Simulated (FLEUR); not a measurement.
# Magnetic state of HoHg from several starts

Aim: find out whether HoHg carries moments, and which collinear order costs least.

Calculated with FLEUR MaX-R8.1; PBE with U = 6 eV on Ho f; all-electron FLAPW, Dirac cores, scalar-relativistic bands.

Report form: the programs' logs are mostly left out.

### 1. Set-up

It takes space group Pm-3m (No. 221, cubic). Conventional cell: a = 3.646 Å, b = 3.646 Å, c = 3.646 Å, α = 90.00°, β = 90.00°, γ = 90.00°. Ho has 8 Hg at 3.16 Å nearest. Nearest to Hg lie 8 Ho at 3.16 Å. Farther neighbours are not listed.

### 2. Order 1, typed as ferro +

The parallel start comes first: it shows whether parallel moments hold. A Hubbard U acts on the open shell, since semilocal functionals spread its electrons too much.

The file n_mmp_mat seeds the f occupations with whole cubic orbitals by Hund's first rule, so that the U acts from the first pass. inpgen writes inp.xml from crystal.txt; cutoffs, mixing, functional, smearing and local orbitals are then set in the file. The k list default-1 (kpts.xml, not shown) is a Γ-centred 6×6×6 mesh; where the ranks do not divide the number of points, some are split in two of half the weight.

inp.xml reads:

```
<?xml version="1.0" encoding="UTF-8" standalone="no"?>
<fleurInput fleurInputVersion="0.39">
   <comment>
      HoHg
   </comment>
   <calculationSetup>
      <cutoffs Kmax="3.6" Gmax="10.8" GmaxXC="10.8" numbands="0"/>
      <scfLoop itmax="130" minDistance="0.0001" maxIterBroyd="15" imix="Anderson" alpha="0.05" precondParam="0.0" spinf="2.0" sdNocoIR="T"/>
      <coreElectrons ctail="T" frcor="F" kcrel="0" coretail_lmax="0"/>
      <xcFunctional name="pbe" relativisticCorrections="F"/>
      <magnetism jspins="2"/>
      <soc l_soc="F" theta="0.0" phi="0.0" spav="F"/>
      <expertModes spex="0" secvar="F"/>
      <geometryOptimization l_f="F" forcealpha="1.0" forcemix="BFGS" epsdisp="0.00001" epsforce="0.00001"/>
      <ldaU l_linMix="F" mixParam="0.05" spinf="1.0"/>
   </calculationSetup>
   <cell>
      <bzIntegration valenceElectrons="39.0" mode="hist" fermiSmearingEnergy="0.00293995">
         <kPointListSelection listName="default-1"/>
         <xi:include xmlns:xi="http://www.w3.org/2001/XInclude" href="kpts.xml"> </xi:include>
      </bzIntegration>
      <xi:include xmlns:xi="http://www.w3.org/2001/XInclude" href="sym.xml"> </xi:include>
      <bulkLattice scale="1.0">
         <bravaisMatrix>
            <row-1>    6.8899414502915990     0.0000000000000000     0.0000000000000000</row-1>
            <row-2>    0.0000000000000000     6.8899414502915990     0.0000000000000000</row-2>
            <row-3>    0.0000000000000000     0.0000000000000000     6.8899414502915990</row-3>
         </bravaisMatrix>
      </bulkLattice>
   </cell>
   <atomSpecies>
      <species name="Holmium (H4.001" element="Ho" atomicNumber="67">
         <mtSphere radius="2.8" gridPoints="925" logIncrement="0.014"/>
         <atomicCutoffs lmax="10" lnonsphr="8"/>
         <electronConfig flipSpins="F">
            <coreConfig>(1s1/2) (2s1/2) (2p1/2) (2p3/2) (3s1/2) (3p1/2) (3p3/2) (4s1/2) (3d3/2) (3d5/2) (4p1/2) (4p3/2) (4d3/2) (4d5/2)</coreConfig>
            <valenceConfig>(5s1/2) (5p1/2) (5p3/2) (6s1/2) (4f5/2) (4f7/2)</valenceConfig>
            <stateOccupation state="(4f5/2)" spinUp="3.0" spinDown="1.7142857142857"/>
            <stateOccupation state="(4f7/2)" spinUp="4.0" spinDown="2.2857142857143"/>
         </electronConfig>
         <energyParameters s="6" p="6" d="5" f="4"/>
         <ldaU l="3" U="6.0" J="0.0" l_amf="F"/>
         <lo type="SCLO" l="0" n="5" eDeriv="0"/>
         <lo type="SCLO" l="1" n="5" eDeriv="0"/>
      </species>
      <species name="Mercury (Hg)" element="Hg" atomicNumber="80">
         <mtSphere radius="2.8" gridPoints="925" logIncrement="0.015"/>
         <atomicCutoffs lmax="10" lnonsphr="8"/>
         <electronConfig flipSpins="F">
            <coreConfig>(1s1/2) (2s1/2) (2p1/2) (2p3/2) (3s1/2) (3p1/2) (3p3/2) (4s1/2) (3d3/2) (3d5/2) (4p1/2) (4p3/2) (5s1/2) (4d3/2) (4d5/2) (4f5/2) (4f7/2)</coreConfig>
            <valenceConfig>(5p1/2) (5p3/2) (6s1/2) (5d3/2) (5d5/2)</valenceConfig>
         </electronConfig>
         <energyParameters s="6" p="6" d="5" f="5"/>
         <lo type="SCLO" l="1" n="5" eDeriv="0"/>
      </species>
   </atomSpecies>
   <atomGroups>
      <atomGroup species="Holmium (H4.001">
         <relPos label="                   1">1.000/2.000 1.000/2.000 1.000/2.000</relPos>
         <force calculate="T" relaxXYZ="TTT"/>
      </atomGroup>
      <atomGroup species="Mercury (Hg)">
         <relPos label="                   2">.0000000000 .0000000000 .0000000000</relPos>
         <force calculate="T" relaxXYZ="TTT"/>
      </atomGroup>
   </atomGroups>
   <output dos="F" band="F" slice="F">
      <bandDOS minEnergy="-.5*Htr" maxEnergy="0.5*Htr" sigma="0.015" storeEVData="T"/>
      <plotting iplot="0" polar="F">
         <plot TwoD="T" vec1="  1.0  0.0  0.0" vec2="  0.0  1.0  0.0" vec3="  0.0  0.0  1.0" zero="  0.0  0.0  0.0" file="plot"/>
      </plotting>
      <moessbauerParams electricFieldGradient="F" isomerShift="F" coreHyperfine="F" valenceHyperfine="F"/>
   </output>
</fleurInput>
```

crystal.txt reads:

```
HoHg
&input film=F cartesian=F /
3.64600000000  0.00000000000  0.00000000000
0.00000000000  3.64600000000  0.00000000000
0.00000000000  0.00000000000  3.64600000000
1.8897261246
1.0 1.0 1.0

2
67 0.50000000000  0.50000000000  0.50000000000 : 4.001
80 0.00000000000  0.00000000000  0.00000000000

&kpt div1=6 div2=6 div3=6 gamma=T /
```

Started as:

```console
OMP_NUM_THREADS=1 inpgen -f crystal.txt > inpgen.log  # inp.xml is then edited as shown
OMP_NUM_THREADS=1 mpirun -n 4 fleur_MPI > fleur.log
```

Wall time 18 s (4 MPI ranks of Arm Neoverse V2, shared host); peak memory 0.24 GiB; 73 s of CPU time.

This step gave:

```
free energy                                                       : -878664.9506 eV
program's band gap on this mesh (in a metal only a level spacing) : 0.02864 eV
magnetization                                                     : 4.428 μB
final state                                                       : ferromagnetic
largest moment                                                    : 4.225 μB
```

After 29 cycles the largest moment stands at 4.23 μB.

### 3. Run 2 (antiferro q=(1/2,1/2,1/2) +-)

An opposed order shows whether neighbours prefer unlike signs.

The cell is doubled to 4 atoms to hold this order. The mesh is halved along the doubled vector, so that both cells sample the same points. The k list default-1 (kpts.xml, not shown) is a Γ-centred 3×6×6 mesh.

Edit inp.xml of step 2 so:

```diff
@@ -17,3 +17,3 @@
    <cell>
-      <bzIntegration valenceElectrons="39.0" mode="hist" fermiSmearingEnergy="0.00293995">
+      <bzIntegration valenceElectrons="78.0" mode="hist" fermiSmearingEnergy="0.00293995">
          <kPointListSelection listName="default-1"/>
@@ -24,5 +24,5 @@
          <bravaisMatrix>
-            <row-1>    6.8899414502915990     0.0000000000000000     0.0000000000000000</row-1>
-            <row-2>    0.0000000000000000     6.8899414502915990     0.0000000000000000</row-2>
-            <row-3>    0.0000000000000000     0.0000000000000000     6.8899414502915990</row-3>
+            <row-1>   13.7798829005831980     0.0000000000000000     0.0000000000000000</row-1>
+            <row-2>    6.8899414502915990     6.8899414502915990     0.0000000000000000</row-2>
+            <row-3>    6.8899414502915990     0.0000000000000000     6.8899414502915990</row-3>
          </bravaisMatrix>
@@ -39,2 +39,16 @@
             <stateOccupation state="(4f7/2)" spinUp="4.0" spinDown="2.2857142857143"/>
+         </electronConfig>
+         <energyParameters s="6" p="6" d="5" f="4"/>
+         <ldaU l="3" U="6.0" J="0.0" l_amf="F"/>
+         <lo type="SCLO" l="0" n="5" eDeriv="0"/>
+         <lo type="SCLO" l="1" n="5" eDeriv="0"/>
+      </species>
+      <species name="Holmium (H-4.001" element="Ho" atomicNumber="67">
+         <mtSphere radius="2.8" gridPoints="925" logIncrement="0.014"/>
+         <atomicCutoffs lmax="10" lnonsphr="8"/>
+         <electronConfig flipSpins="F">
+            <coreConfig>(1s1/2) (2s1/2) (2p1/2) (2p3/2) (3s1/2) (3p1/2) (3p3/2) (4s1/2) (3d3/2) (3d5/2) (4p1/2) (4p3/2) (4d3/2) (4d5/2)</coreConfig>
+            <valenceConfig>(5s1/2) (5p1/2) (5p3/2) (6s1/2) (4f5/2) (4f7/2)</valenceConfig>
+            <stateOccupation state="(4f5/2)" spinUp="1.7142857142857" spinDown="3.0"/>
+            <stateOccupation state="(4f7/2)" spinUp="2.2857142857143" spinDown="4.0"/>
          </electronConfig>
@@ -61,4 +75,9 @@
       </atomGroup>
+      <atomGroup species="Holmium (H-4.001">
+         <relPos label="                   2">.0000000000 1.000/2.000 1.000/2.000</relPos>
+         <force calculate="T" relaxXYZ="TTT"/>
+      </atomGroup>
       <atomGroup species="Mercury (Hg)">
-         <relPos label="                   2">.0000000000 .0000000000 .0000000000</relPos>
+         <relPos label="                   3">-1.000/4.000 .0000000000 .0000000000</relPos>
+         <relPos label="                   4">1.000/4.000 .0000000000 .0000000000</relPos>
          <force calculate="T" relaxXYZ="TTT"/>
```

crystal.txt reads:

```
HoHg
&input film=F cartesian=F /
7.29200000000  0.00000000000  0.00000000000
3.64600000000  3.64600000000  0.00000000000
3.64600000000  0.00000000000  3.64600000000
1.8897261246
1.0 1.0 1.0

4
67 0.75000000000  0.50000000000  0.50000000000 : 4.001
67 0.25000000000  0.50000000000  0.50000000000 : -4.001
80 0.00000000000  0.00000000000  0.00000000000
80 0.50000000000  0.00000000000  0.00000000000

&kpt div1=3 div2=6 div3=6 gamma=T /
```

Elapsed: 65 s, on 4 MPI ranks; peak memory 0.35 GiB.

Spin moment in the muffin-tin sphere by atom:

| atom | spin moment in the muffin-tin sphere (μB) |
| --- | --- |
| Ho1 | 4.07 |
| Ho2 | -4.07 |
| Hg3 | 0.00 |
| Hg4 | 0.00 |

Numbers from this step:

```yaml
free_energy: -1757329.8337 eV
program_s_band_gap_on_this_mesh_in_a_metal_only_a_level_spacing: 0.07513 eV
magnetization: 0 μB
final_state: antiferromagnetic
```

It lies 33.8 meV a seeded atom over the first start, and its largest moment is 4.07 μB against 4.23 μB.

### 4. Order 3, typed as antiferro q=(0,1/2,1/2) +-

Another pattern of signs weighs the neighbour shells otherwise.

This order needs a doubled cell of 4 atoms. The mesh is halved along the doubled vector, so that both cells sample the same points. The k list default-1 (kpts.xml, not shown) is a Γ-centred 6×3×6 mesh.

Edit inp.xml of step 3 so:

```diff
@@ -24,5 +24,5 @@
          <bravaisMatrix>
-            <row-1>   13.7798829005831980     0.0000000000000000     0.0000000000000000</row-1>
-            <row-2>    6.8899414502915990     6.8899414502915990     0.0000000000000000</row-2>
-            <row-3>    6.8899414502915990     0.0000000000000000     6.8899414502915990</row-3>
+            <row-1>    6.8899414502915990     0.0000000000000000     0.0000000000000000</row-1>
+            <row-2>    0.0000000000000000    13.7798829005831980     0.0000000000000000</row-2>
+            <row-3>    0.0000000000000000     6.8899414502915990     6.8899414502915990</row-3>
          </bravaisMatrix>
@@ -72,3 +72,3 @@
       <atomGroup species="Holmium (H4.001">
-         <relPos label="                   1">1.000/2.000 1.000/2.000 1.000/2.000</relPos>
+         <relPos label="                   1">1.000/2.000 .0000000000 1.000/2.000</relPos>
          <force calculate="T" relaxXYZ="TTT"/>
@@ -76,3 +76,3 @@
       <atomGroup species="Holmium (H-4.001">
-         <relPos label="                   2">.0000000000 1.000/2.000 1.000/2.000</relPos>
+         <relPos label="                   2">1.000/2.000 1.000/2.000 1.000/2.000</relPos>
          <force calculate="T" relaxXYZ="TTT"/>
@@ -80,4 +80,4 @@
       <atomGroup species="Mercury (Hg)">
-         <relPos label="                   3">-1.000/4.000 .0000000000 .0000000000</relPos>
-         <relPos label="                   4">1.000/4.000 .0000000000 .0000000000</relPos>
+         <relPos label="                   3">.0000000000 .0000000000 .0000000000</relPos>
+         <relPos label="                   4">.0000000000 1.000/2.000 .0000000000</relPos>
          <force calculate="T" relaxXYZ="TTT"/>
```

crystal.txt reads:

```
HoHg
&input film=F cartesian=F /
3.64600000000  0.00000000000  0.00000000000
0.00000000000  7.29200000000  0.00000000000
0.00000000000  3.64600000000  3.64600000000
1.8897261246
1.0 1.0 1.0

4
67 0.50000000000  0.00000000000  0.50000000000 : 4.001
67 0.50000000000  0.50000000000  0.50000000000 : -4.001
80 0.00000000000  0.00000000000  0.00000000000
80 0.00000000000  0.50000000000  0.00000000000

&kpt div1=6 div2=3 div3=6 gamma=T /
```

Run time: 1.9 min. Hardware: 4 MPI ranks; peak memory 0.43 GiB; 7.6 min of CPU time.

Spin moment in the muffin-tin sphere by atom:

| atom | spin moment in the muffin-tin sphere (μB) |
| --- | --- |
| Ho1 | 4.12 |
| Ho2 | -4.12 |
| Hg3 | 0.00 |
| Hg4 | 0.00 |

This step gave:

* free energy: -1757329.8459 eV
* program's band gap on this mesh (in a metal only a level spacing): 0.02080 eV
* magnetization: 0 μB
* final state: antiferromagnetic

It lies 27.7 meV a seeded atom over the first start, and its largest moment is 4.12 μB against 4.23 μB.

### 5. The states side by side

Free energies are divided by the number of seeded atoms, so that cells of unlike size compare. Wavevectors q in the names are fractions of the primitive cell's reciprocal vectors.

Orders:

| start | final state | typed order kept | energy over the lowest (meV a seeded atom) | largest sphere moment (μB) | net moment (μB a primitive cell) | mesh matched | CPU time (s) |
| --- | --- | --- | --- | --- | --- | --- | --- |
| ferro + | ferromagnetic | yes | 0 | 4.225 | 4.428 | yes | 72.7 |
| antiferro q=(1/2,1/2,1/2) +- | antiferromagnetic | yes | 33.79 | 4.075 | 0 | yes | 257.7 |
| antiferro q=(0,1/2,1/2) +- | antiferromagnetic | yes | 27.69 | 4.122 | 0 | yes | 455.8 |

### 6. Spin–orbit coupling, moments along [001]

Spin–orbit coupling ties the spins to the lattice and lets orbital moments form.

A new self-consistent run of the start ferro +, with the moments along z. Here n_mmp_mat seeds f states of whole m by Hund's three rules. The k list default-1 (kpts.xml, not shown) is a Γ-centred 6×6×6 mesh.

Edit inp.xml of step 2 so:

```diff
@@ -6,3 +6,3 @@
    <calculationSetup>
-      <cutoffs Kmax="3.6" Gmax="10.8" GmaxXC="10.8" numbands="0"/>
+      <cutoffs Kmax="3.6" Gmax="10.8" GmaxXC="10.8" numbands="79"/>
       <scfLoop itmax="130" minDistance="0.0001" maxIterBroyd="15" imix="Anderson" alpha="0.05" precondParam="0.0" spinf="2.0" sdNocoIR="T"/>
@@ -11,3 +11,3 @@
       <magnetism jspins="2"/>
-      <soc l_soc="F" theta="0.0" phi="0.0" spav="F"/>
+      <soc l_soc="T" theta="0.0" phi="0.0" spav="F"/>
       <expertModes spex="0" secvar="F"/>
```

Edit crystal.txt of step 2 so:

```diff
@@ -12,2 +12,3 @@
 
+&soc 0.0000000 0.0000000 /
 &kpt div1=6 div2=6 div3=6 gamma=T /
```

The job ended after 4.8 min (4 MPI ranks; peak memory 0.35 GiB).

The run stopped without converging, so none of its numbers is a property of the system.

After 130 cycles the density distance stands at 0.38 me/bohr³, above the threshold of 0.0001.

### 7. Outcome

```
lowest state found       : ferromagnetic (typed ferro +)
largest site spin moment : 4.23 μB
next finished state      : antiferromagnetic, 27.7 meV a seeded atom higher
```

What this shows: The lowest state found is ferromagnetic, reached from the start ferro +, with moments up to 4.23 μB. The next finished state costs 28 meV a seeded atom. The self-consistent run with spin–orbit coupling gave no result. Only 3 starts were tried; other patterns of signs, canted and longer-period orders were not. Open f shells have many stationary orbital fillings, so the state need not be the lowest, and spin-only moments miss the orbital part.

[Logs and program files are shortened in this print: banners, set-up blocks, solver, clock and traceback lines can be left out without a mark of their own.]

[Logs are printed without paths, hosts, clocks, repeated set-up lines and the standing remarks that a program may print on its own settings, such as how far it seeks lower states.]

[Hosts, paths, dates, database ids (printed as entryN), source tags and the programs' standing remarks are cut or masked in the printed files.]

[Where a cell is said to come from a database of computed structures, the database is the Materials Project.]
